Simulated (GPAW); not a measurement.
A computed S K-edge spectrum of one site in a crystal of K, S and Ti, with its zero at a photon energy of about 2456.8 eV (raw 2473.6 eV, less 16.8 eV of added terms; LDA puts this hole about 9 eV below PBE, itself good to a few eV). Method: GPAW, LDA, excited-electron core hole (neutral cell) in a small cell, dipole transitions, broadening that rises with energy.

Energy from the lowest empty level; intensity scaled to a mean of 1 over the first 20 eV:

```csv
E (eV),intensity
-2.00,0.00
-1.25,0.00
-0.50,0.06
0.25,0.61
1.00,0.65
1.75,1.51
2.50,0.91
3.25,0.52
4.00,0.54
4.75,0.74
5.50,1.30
6.25,1.62
7.00,1.61
7.75,1.76
8.50,1.81
9.25,1.52
10.00,1.01
10.75,0.67
11.50,0.57
12.25,0.58
13.00,0.65
13.75,0.66
14.50,0.64
15.25,0.70
16.00,0.82
16.75,0.95
17.50,1.08
18.25,1.17
19.00,1.19
19.75,1.10
20.50,0.97
21.25,0.88
22.00,0.85
22.75,0.84
23.50,0.82
24.25,0.80
25.00,0.79
25.75,0.78
26.50,0.78
27.25,0.81
28.00,0.88
28.75,0.97
29.50,1.06
30.25,1.14
31.00,1.19
```

**Question.** What surroundings does the absorber have?

A K edge sees empty p states; the first features are S p mixed into the empty d states of the Ti neighbours, and the broad ones above probably into the cations' higher empty bands. It is atom 3 of KTiS2 (R-3m), with 3 Ti at 2.52 Å and 3 K at 3.10 Å (distorted octahedral, site symmetry 3m). Its main maxima below 24 eV lie at 0.6 eV (0.74), 1.9 eV (1.57), 6.5 eV (1.64), 8.3 eV (1.83) and 18.7 eV (1.19). A near-edge spectrum doesn't fix the structure by itself; it is matched against candidates. The primitive cell holds an odd number of electrons, so a spin-paired run has to come out metallic; that is right for a metal, but some such compounds are magnetic or distorted insulators. The mesh is coarse (0.29 Å⁻¹ between points), so small maxima may be mesh ripples. The structure is a computed Materials Project entry and may be a hypothetical form.

What the underlying runs cost (GPAW, LDA, KTiS2, cutoff 430 eV), all on 4 MPI ranks of Arm Neoverse N1, shared host:

| run | atoms | k-mesh | spectrum's k-mesh | empty bands | core hole | wall time |
| --- | --- | --- | --- | --- | --- | --- |
| SCF | 4 | 8×8×8 | – | – | – | 2.9 min |
| core-level spectrum | 16 | 3×3×3 | 4×4×4 | 224 | XCH | 19 min |

[Banner, clock and machine lines of the logs are left out without a mark of their own.]

[Logs are printed without paths, hosts, clocks, repeated set-up lines and the standing remarks that a program may print on its own settings, such as how far it seeks lower states.]

[Hosts, paths, dates, database ids (printed as entryN), source tags and the programs' standing remarks are cut or masked in the printed files.]

[Lists of maxima count a maximum above −3 eV only where it reaches 4 % of the highest in the window and stands out from its surroundings by 2 % of it (1.5 % where it reaches 55 %); shoulders and weaker maxima are passed over, and of the rest the first, up to two pre-edge ones and the few strongest are named.]
